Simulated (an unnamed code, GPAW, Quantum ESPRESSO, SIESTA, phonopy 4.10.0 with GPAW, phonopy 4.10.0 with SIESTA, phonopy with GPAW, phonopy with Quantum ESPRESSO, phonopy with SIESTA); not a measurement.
# BaTiO3 (P4mm): modes at Γ in several programs, part 2 of 2

Is this structure of BaTiO3 (P4mm) stable at the zone centre, and do the programs agree?

Quantum ESPRESSO 7.5; DFT LDA, scalar-relativistic, plane waves, JTH PAW pseudopotentials (first level; the others are named where they enter).

So far, highest optical zone-centre mode (no LO-TO term) (cm⁻¹): step 5 (from forces to phonons, Quantum ESPRESSO LDA (own cell)) 510.

The database entry behind the starting cell differs from later determinations by our own check (c/a about 0.6 % short), so it need not match the best structure at ambient conditions.

### 8. Force constants by phonopy, GPAW LDA (own cell)

Level of this step: DFT LDA, scalar-relativistic, plane waves, GPAW PAW setups (phonopy 4.10.0 with GPAW).

File phonons.py:

```python
import numpy as np
import phonopy

ph = phonopy.load('phonopy_disp.yaml', produce_fc=False, is_nac=False)
f = np.load('forces.npy')
ph.forces = f - f.mean(axis=1, keepdims=True)
ph.produce_force_constants()
ph.symmetrize_force_constants()
ph.run_qpoints([[0, 0, 0]])
print('THz', np.round(ph.qpoints.frequencies[0], 3))
ph.set_irreps([0, 0, 0], degeneracy_tolerance=0.05)
ph.show_irreps()
```

Started as:

```
> python phonons.py
```

The log of the run:

```text
THz [-2.954 -2.954 -0.    -0.    -0.     5.349  5.476  5.476  8.16   8.778
  8.778  8.795 14.362 14.362 15.248]

-------------------------------
  Irreducible representations
-------------------------------
q-point: [0. 0. 0.]
Point group: 4mm
Point group at q-point: 4mm

Original rotation matrices:

     1         2         3         4         5         6
 --------  --------  --------  --------  --------  --------
  1  0  0   0 -1  0  -1  0  0   0  1  0  -1  0  0   0  1  0
  0  1  0   1  0  0   0 -1  0  -1  0  0   0  1  0   1  0  0
  0  0  1   0  0  1   0  0  1   0  0  1   0  0  1   0  0  1

     7         8
 --------  --------
  1  0  0   0 -1  0
  0 -1  0  -1  0  0
  0  0  1   0  0  1

Transformation matrix:

 1.000  0.000  0.000
 0.000  1.000  0.000
 0.000  0.000  1.000

Rotation matrices after transformation matrix:

     E        C4        C2        C4        sgv       sgd
 --------  --------  --------  --------  --------  --------
  1  0  0   0 -1  0  -1  0  0   0  1  0  -1  0  0   0  1  0
  0  1  0   1  0  0   0 -1  0  -1  0  0   0  1  0   1  0  0
  0  0  1   0  0  1   0  0  1   0  0  1   0  0  1   0  0  1

    sgv       sgd
 --------  --------
  1  0  0   0 -1  0
  0 -1  0  -1  0  0
  0  0  1   0  0  1

Character table:

  1 (  -2.954): E
    ( 2,   0.0) ( 0,   0.0) ( 2, 180.0) ( 0,   0.0) ( 0,   0.0) ( 0,   0.0)
    ( 0,   0.0) ( 0,   0.0)

  3 (  -0.000): Not found. Try adjusting tolerance value in IRREPS.
    ( 3,   0.0) ( 1,   0.0) ( 1, 180.0) ( 1,   0.0) ( 1,   0.0) ( 1,   0.0)
    ( 1,   0.0) ( 1,   0.0)

  6 (   5.349): A1
    ( 1,   0.0) ( 1,   0.0) ( 1,   0.0) ( 1,   0.0) ( 1,   0.0) ( 1,   0.0)
    ( 1,   0.0) ( 1,   0.0)

  7 (   5.476): E
    ( 2,   0.0) ( 0,   0.0) ( 2, 180.0) ( 0,   0.0) ( 0,   0.0) ( 0,   0.0)
    ( 0,   0.0) ( 0,   0.0)

  9 (   8.160): A1
    ( 1,   0.0) ( 1,   0.0) ( 1,   0.0) ( 1,   0.0) ( 1,   0.0) ( 1,   0.0)
    ( 1,   0.0) ( 1,   0.0)

 10 (   8.778): Not found. Try adjusting tolerance value in IRREPS.
    ( 3,   0.0) ( 1, 180.0) ( 1, 180.0) ( 1, 180.0) ( 1,   0.0) ( 1, 180.0)
    ( 1,   0.0) ( 1, 180.0)

 13 (  14.362): E
    ( 2,   0.0) ( 0,   0.0) ( 2, 180.0) ( 0,   0.0) ( 0,   0.0) ( 0,   0.0)
    ( 0,   0.0) ( 0,   0.0)

 15 (  15.248): A1
    ( 1,   0.0) ( 1,   0.0) ( 1,   0.0) ( 1,   0.0) ( 1,   0.0) ( 1,   0.0)
    ( 1,   0.0) ( 1,   0.0)
```

Numbers from this step:

```
highest optical zone-centre mode (no LO-TO term) : 508.6 cm⁻¹
lowest optical zone-centre mode                  : -98.54 cm⁻¹
```

No LO-TO term; unit eigenvectors of the mass-weighted matrix. Modes at Γ, with each element's share of the kinetic energy (negative means imaginary):

```
mode  frequency (cm⁻¹)  Ba %  Ti %  O %
   1             -98.5     0    46   54
   2             -98.5     0    46   54
   3               0.0    59    21   21
   4               0.0    59    21   21
   5               0.0    59    21   21
   6             178.4    41    21   38
   7             182.6    41    32   27
   8             182.6    41    32   27
   9             272.2     1    58   41
  10             292.8     0     0  100
  11             292.8     0     0  100
  12             293.4     0     0  100
  13             479.1     0     2   98
  14             479.1     0     2   98
  15             508.6     0     0  100
```

The highest optical mode goes from 509.7 cm⁻¹ in the first level to 508.6 cm⁻¹, in a cell 0.2 % larger.

### 9. Side by side: Quantum ESPRESSO LDA JTH PAW 50 (own cell) and GPAW LDA 650 (own cell)

Modes are matched by rank at each shared wavevector, so modes of unlike symmetry can be paired where their order differs.

Worked out from the results:

* root-mean-square difference: 2.56 cm⁻¹
* largest difference: 5.87 cm⁻¹

Mode numbers are those of the first run; the acoustic modes at Γ are left out. Frequencies side by side, by row:

```
q (reciprocal lattice)  mode  Quantum ESPRESSO LDA JTH PAW 50 (own cell) (cm⁻¹)  GPAW LDA 650 (own cell) (cm⁻¹)
                 0 0 0     1                                             -101.8                          -98.54
                 0 0 0     2                                             -101.8                          -98.54
                 0 0 0     6                                              180.3                           178.4
                 0 0 0     7                                              184.3                           182.6
                 0 0 0     8                                              184.3                           182.6
                 0 0 0     9                                              278.1                           272.2
                 0 0 0    10                                              294.8                           292.8
                 0 0 0    11                                              294.8                           292.8
                 0 0 0    12                                              295.4                           293.4
                 0 0 0    13                                              478.5                           479.1
                 0 0 0    14                                              478.5                           479.1
                 0 0 0    15                                              509.7                           508.6
```

The largest difference on the solved modes is 5.9 cm⁻¹, 1.2 % of the first level's highest frequency, between 278 and 272 cm⁻¹ as paired by rank.

### 10. Relaxing the cell, SIESTA LDA DZP

A level has its own equilibrium cell, which is sought here; levels that aren't relaxed below take the first one's cell. Strictly confined atomic orbitals (DZP) keep the basis small; forces then carry an error of the basis and a ripple from the real-space grid.

This step: DFT LDA, numerical atomic orbitals (DZP), PseudoDojo norm-conserving pseudopotentials converted to PSML (SIESTA 5.4.2).

File relax.py:

```python
import os
import numpy as np
from ase.io import read, write
from ase.units import Rydberg
from ase.calculators.siesta import Siesta
from ase.calculators.siesta.parameters import Species
from ase.constraints import FixSymmetry
from ase.optimize import BFGS
from ase.filters import FrechetCellFilter

def calculator(label):
    return Siesta(label='siesta', directory=label, command='mpirun -n 4 siesta < PREFIX.fdf > PREFIX.out', xc='PW92', basis_set='DZP',
                  energy_shift=0.005 * Rydberg, mesh_cutoff=800 * Rydberg, spin='non-polarized', pseudo_path=os.path.abspath('pseudo'), symlink_pseudos=True,
                  species=[Species(symbol=e, basis_set='DZP', pseudopotential=e + '.psml') for e in ['Ba', 'Ti', 'O']],
                  fdf_arguments={'kgrid.MonkhorstPack': ['6 0 0 0.0', '0 6 0 0.0', '0 0 6 0.0'], 'SCF.DM.Tolerance': 1e-6, 'MaxSCFIterations': 200, 'SCF.MustConverge': True,
                                 'ElectronicTemperature': '0.01 eV', 'SCF.Mixer.Weight': 0.2, 'SCF.Mixer.History': 8, 'Diag.ParallelOverK': True,
                                 'Grid.CellSampling': ['0.5 0.5 0.0', '0.5 0.0 0.5', '0.0 0.5 0.5']})

atoms = read('POSCAR')
atoms.set_constraint(FixSymmetry(atoms, symprec=1e-3))
atoms.calc = calculator('relax')
opt = BFGS(FrechetCellFilter(atoms), trajectory='relax.traj')
if not opt.run(fmax=0.002, steps=80):
    raise RuntimeError('relaxation not converged')
print('cell', atoms.cell.cellpar().round(4), 'volume per atom', round(atoms.get_volume() / len(atoms), 4))
```

File POSCAR:

```
Ba Ti O 
 1.0000000000000000
     3.9352866000000000    0.0000000000000000    0.0000000000000000
     0.0000000000000000    3.9352866000000000    0.0000000000000000
     0.0000000000000000    0.0000000000000000    3.9897903000000001
 Ba  Ti  O  
   1   1   3
Direct
  0.0000000000000000  0.0000000000000000  0.0011882000000000
  0.5000000000000000  0.5000000000000000  0.4878666999999999
  0.5000000000000000  0.5000000000000000  0.0232506000000000
  0.5000000000000000  0.0000000000000000  0.5153473000000000
  0.0000000000000000  0.5000000000000000  0.5153473000000000
```

Started as:

```
> python relax.py
```

The log of the run:

```text
[clock times left out]
Step          Energy          fmax
BFGS:    0    -3735.946491        0.132993
BFGS:    1    -3735.947338        0.117396
BFGS:    2    -3735.949878        0.048375
[...]
BFGS:    8    -3735.950064        0.002988
BFGS:    9    -3735.950065        0.001459
cell [ 3.9489  3.9489  3.9995 90.     90.     90.    ] volume per atom 12.4737
```

Step by step:

```
step  energy less that of the first step (eV)  largest force (eV/Å)  volume (Å³)
   1                                   0.0000                0.0902        61.79
   2                                  -0.0008                0.0777        61.86
   3                                  -0.0034                0.0483        62.29
   4                                  -0.0034                0.0422        62.32
   5                                  -0.0036                0.0117        62.37
   6                                  -0.0036                0.0093        62.36
   7                                  -0.0036                0.0061        62.35
   8                                  -0.0036                0.0041        62.36
   9                                  -0.0036                0.0019        62.36
  10                                  -0.0036                0.0006        62.37
```

```
conventional cell, symmetrised  before  after  change
                         a (Å)   3.935  3.949  +0.3 %
                         b (Å)   3.935  3.949  +0.3 %
                         c (Å)   3.990  3.999  +0.2 %
              volume (Å³/atom)   12.36  12.47  +0.9 %
```

The relaxed structure:

```xyz
5
Lattice="3.9489 0.0000 0.0000 0.0000 3.9489 0.0000 0.0000 0.0000 3.9995" Properties=species:S:1:pos:R:3 pbc="T T T"
Ba    0.0000    0.0000    0.0137
Ti    1.9745    1.9745    1.9513
O     1.9745    1.9745    0.0924
O     1.9745    0.0000    2.0568
O     0.0000    1.9745    2.0568
```

Worked out from the results:

| Property | Result |
| --- | --- |
| volume per atom | 12.47 Å³ |

Its volume is 0.9 % above that of the first level.

### 11. Forces on displaced atoms, SIESTA LDA DZP (own cell)

File forces.py:

```python
import os
import numpy as np
from ase.io import read, write
from ase.units import Rydberg
from ase.calculators.siesta import Siesta
from ase.calculators.siesta.parameters import Species
from glob import glob

def calculator(label):
    return Siesta(label='siesta', directory=label, command='mpirun -n 4 siesta < PREFIX.fdf > PREFIX.out', xc='PW92', basis_set='DZP',
                  energy_shift=0.005 * Rydberg, mesh_cutoff=800 * Rydberg, spin='non-polarized', pseudo_path=os.path.abspath('pseudo'), symlink_pseudos=True,
                  species=[Species(symbol=e, basis_set='DZP', pseudopotential=e + '.psml') for e in ['Ba', 'Ti', 'O']],
                  fdf_arguments={'kgrid.MonkhorstPack': ['6 0 0 0.0', '0 6 0 0.0', '0 0 6 0.0'], 'SCF.DM.Tolerance': 1e-6, 'MaxSCFIterations': 200, 'SCF.MustConverge': True,
                                 'ElectronicTemperature': '0.01 eV', 'SCF.Mixer.Weight': 0.2, 'SCF.Mixer.History': 8, 'Diag.ParallelOverK': True,
                                 'Grid.CellSampling': ['0.5 0.5 0.0', '0.5 0.0 0.5', '0.0 0.5 0.5']})

forces = []
for name in sorted(glob('POSCAR-*')):
    atoms = read(name, format='vasp')
    atoms.calc = calculator(name.replace('POSCAR', 'disp'))
    forces.append(atoms.get_forces())
    print(name, 'energy', round(atoms.get_potential_energy(), 6), 'eV  largest force', round(float(abs(forces[-1]).max()), 5), 'eV/A', flush=True)
np.save('forces.npy', np.array(forces))
```

File POSCAR:

```
Ba Ti O 
 1.0000000000000000
     3.9489486000000000    0.0000000000000000    0.0000000000000000
     0.0000000000000000    3.9489486000000000    0.0000000000000000
     0.0000000000000000    0.0000000000000000    3.9994609999999997
 Ba  Ti  O  
   1   1   3
Direct
  0.0000000000000000  0.0000000000000000  0.0034258000000000
  0.5000000000000000  0.5000000000000000  0.4879006000000001
  0.5000000000000000  0.5000000000000000  0.0230991000000000
  0.5000000000000000  0.0000000000000000  0.5142592000000001
  0.0000000000000000  0.5000000000000000  0.5142592000000001
```

File displace.py:

```python
import phonopy
from phonopy.interface.calculator import read_crystal_structure, write_supercells_with_displacements

cell, info = read_crystal_structure('POSCAR', interface_mode='vasp')
ph = phonopy.Phonopy(cell, supercell_matrix=[1, 1, 1], primitive_matrix='P')
ph.generate_displacements(distance=0.02)
write_supercells_with_displacements('vasp', ph.supercell, ph.supercells_with_displacements)
ph.save('phonopy_disp.yaml')
print(len(ph.supercells_with_displacements), 'displaced supercells of', len(ph.supercell), 'atoms')
```

Started as:

```
> python displace.py
> python forces.py
```

The log of the run:

```text
POSCAR-001 energy -3735.948444 eV  largest force 0.11541 eV/A
POSCAR-002 energy -3735.948446 eV  largest force 0.11584 eV/A
POSCAR-003 energy -3735.949093 eV  largest force 0.11947 eV/A
[...]
POSCAR-007 energy -3735.94871 eV  largest force 0.08371 eV/A
POSCAR-008 energy -3735.948718 eV  largest force 0.08482 eV/A
```

Numbers from this step:

* net force left over, by displaced cell: 4.00e-5, 1.10e-4, 6.60e-4, 5.20e-4, 0.00154, 0.00182, 3.00e-4, 2.80e-4 eV/Å

The largest force components lie between 0.084 and 0.18 eV/Å.

### 12. From forces to phonons, SIESTA LDA DZP (own cell)

phonons.py is that of step 8.

Started as:

```
> python phonons.py
```

The log of the run:

```text
THz [-3.803 -3.803 -0.    -0.    -0.     5.882  5.98   5.98   8.7    9.464
  9.464  9.492 14.73  14.73  15.637]

-------------------------------
  Irreducible representations
-------------------------------
q-point: [0. 0. 0.]
Point group: 4mm
Point group at q-point: 4mm

Original rotation matrices:

     1         2         3         4         5         6
 --------  --------  --------  --------  --------  --------
  1  0  0   0 -1  0  -1  0  0   0  1  0  -1  0  0   0  1  0
  0  1  0   1  0  0   0 -1  0  -1  0  0   0  1  0   1  0  0
  0  0  1   0  0  1   0  0  1   0  0  1   0  0  1   0  0  1

     7         8
 --------  --------
  1  0  0   0 -1  0
  0 -1  0  -1  0  0
  0  0  1   0  0  1

Transformation matrix:

 1.000  0.000  0.000
 0.000  1.000  0.000
 0.000  0.000  1.000

Rotation matrices after transformation matrix:

     E        C4        C2        C4        sgv       sgd
 --------  --------  --------  --------  --------  --------
  1  0  0   0 -1  0  -1  0  0   0  1  0  -1  0  0   0  1  0
  0  1  0   1  0  0   0 -1  0  -1  0  0   0  1  0   1  0  0
  0  0  1   0  0  1   0  0  1   0  0  1   0  0  1   0  0  1

    sgv       sgd
 --------  --------
  1  0  0   0 -1  0
  0 -1  0  -1  0  0
  0  0  1   0  0  1

Character table:

  1 (  -3.803): E
    ( 2,   0.0) ( 0,   0.0) ( 2, 180.0) ( 0,   0.0) ( 0,   0.0) ( 0,   0.0)
    ( 0,   0.0) ( 0,   0.0)

  3 (  -0.000): Not found. Try adjusting tolerance value in IRREPS.
    ( 3,   0.0) ( 1,   0.0) ( 1, 180.0) ( 1,   0.0) ( 1,   0.0) ( 1,   0.0)
    ( 1,   0.0) ( 1,   0.0)

  6 (   5.882): A1
    ( 1,   0.0) ( 1,   0.0) ( 1,   0.0) ( 1,   0.0) ( 1,   0.0) ( 1,   0.0)
    ( 1,   0.0) ( 1,   0.0)

  7 (   5.980): E
[...]
9 (   8.700): A1
[...]
10 (   9.464): Not found. Try adjusting tolerance value in IRREPS.
[...]
13 (  14.730): E
    ( 2,   0.0) ( 0,   0.0) ( 2, 180.0) ( 0,   0.0) ( 0,   0.0) ( 0,   0.0)
    ( 0,   0.0) ( 0,   0.0)

 15 (  15.637): A1
    ( 1,   0.0) ( 1,   0.0) ( 1,   0.0) ( 1,   0.0) ( 1,   0.0) ( 1,   0.0)
    ( 1,   0.0) ( 1,   0.0)
```

Numbers from this step:

```
highest optical zone-centre mode (no LO-TO term) : 521.6 cm⁻¹
lowest optical zone-centre mode                  : -126.8 cm⁻¹
```

No LO-TO term; unit eigenvectors of the mass-weighted matrix. The modes at Γ (shares of kinetic energy by element, %) (negative means imaginary):

```
mode  frequency (cm⁻¹)  Ba %  Ti %  O %
   1            -126.8     0    52   47
   2            -126.8     0    52   47
   3               0.0    59    21   21
   4               0.0    59    21   21
   5               0.0    59    21   21
   6             196.2    41    30   29
   7             199.5    41    25   34
   8             199.5    41    25   34
   9             290.2     0    50   50
  10             315.7     0     0  100
  11             315.7     0     0  100
  12             316.6     0     0  100
  13             491.4     0     2   98
  14             491.4     0     2   98
  15             521.6     0     0  100
```

The highest optical mode goes from 510 cm⁻¹ in the first level to 522 cm⁻¹, in a cell 0.9 % larger.

### 13. The two compared: Quantum ESPRESSO LDA JTH PAW 50 (own cell) and SIESTA LDA DZP (own cell)

Modes are paired by rank here, not by symmetry.

Worked out from the results:

```yaml
root_mean_square_difference: 18.05 cm⁻¹
largest_difference: 25.07 cm⁻¹
```

Mode numbers are those of the first run; the acoustic modes at Γ are left out. Frequencies side by side, by row:

```
q (reciprocal lattice)  mode  Quantum ESPRESSO LDA JTH PAW 50 (own cell) (cm⁻¹)  SIESTA LDA DZP (own cell) (cm⁻¹)
                 0 0 0     1                                             -101.8                            -126.8
                 0 0 0     2                                             -101.8                            -126.8
                 0 0 0     6                                              180.3                             196.2
                 0 0 0     7                                              184.3                             199.5
                 0 0 0     8                                              184.3                             199.5
                 0 0 0     9                                              278.1                             290.2
                 0 0 0    10                                              294.8                             315.7
                 0 0 0    11                                              294.8                             315.7
                 0 0 0    12                                              295.4                             316.6
                 0 0 0    13                                              478.5                             491.4
                 0 0 0    14                                              478.5                             491.4
                 0 0 0    15                                              509.7                             521.6
```

The largest difference on the solved modes is 25.1 cm⁻¹, 4.9 % of the first level's highest frequency, between 102i and 127i cm⁻¹ as paired by rank.

### 14. All levels side by side

Results are set side by side.

Optical modes at the zone centre, no LO-TO term. Levels:

```
                                     level  volume (Å³/atom)  highest (cm⁻¹)  median (cm⁻¹)  lowest optical (cm⁻¹)  imaginary modes
Quantum ESPRESSO LDA JTH PAW 50 (own cell)             12.36           509.7          286.4                 -101.8                2
                   GPAW LDA 650 (own cell)             12.38           508.6          282.5                  -98.5                2
                 SIESTA LDA DZP (own cell)             12.47           521.6          302.9                 -126.8                2
```

The highest mode spans 508.6 to 521.6 cm⁻¹ over the rows.

### 15. Results

| Property | Result |
| --- | --- |
| space group after relaxation | P4mm |
| highest and lowest optical mode, Quantum ESPRESSO LDA JTH PAW 50 (own cell) | 510 and -102 cm⁻¹ |
| highest and lowest optical mode, GPAW LDA 650 (own cell) | 509 and -98 cm⁻¹ |
| highest and lowest optical mode, SIESTA LDA DZP (own cell) | 522 and -127 cm⁻¹ |
| highest optical zone-centre mode (no LO-TO term) (first level) | 509.7 cm⁻¹ |

**Reading.** With Quantum ESPRESSO LDA the optical modes of BaTiO3 at the zone centre run from 102i to 510 cm⁻¹, so the structure is a saddle point at this level. Without the LO-TO term the highest polar mode is the transverse one. Each in its own relaxed cell, GPAW LDA 650 misses Quantum ESPRESSO LDA JTH PAW 50 by 0.50 %, and SIESTA LDA DZP, the farthest, misses it by 3.5 % of its highest frequency (root mean square). GPAW LDA 650 (own cell) and SIESTA LDA DZP (own cell) stand 4.0 % apart by the same measure. Imaginary modes count as negative numbers here; near zero a small change of the force constants moves a frequency far, so these shares overstate differences in soft modes and another measure could rank the levels otherwise. Where modes are paired by rank, a crossing of modes can hide larger changes than these shares show. Every level has imaginary modes at the zone centre, so this structure is a saddle point. No LO-TO term was added to the displaced-cell results, so polar modes near Γ lack their splitting. These are harmonic frequencies at zero temperature: anharmonic shifts and linewidths and thermal expansion are left out. Spin-orbit coupling is left out, which can matter for the heavy elements here. The unnamed code's run uses PAW files made for PBE under another functional.

[Host names and launcher messages were left out of these logs when they were recorded.]

[Logs are printed without paths, hosts, clocks, repeated set-up lines and the standing remarks that a program may print on its own settings, such as how far it seeks lower states.]

[Hosts, paths, dates, database ids (printed as entryN), source tags and the programs' standing remarks are cut or masked in the printed files.]
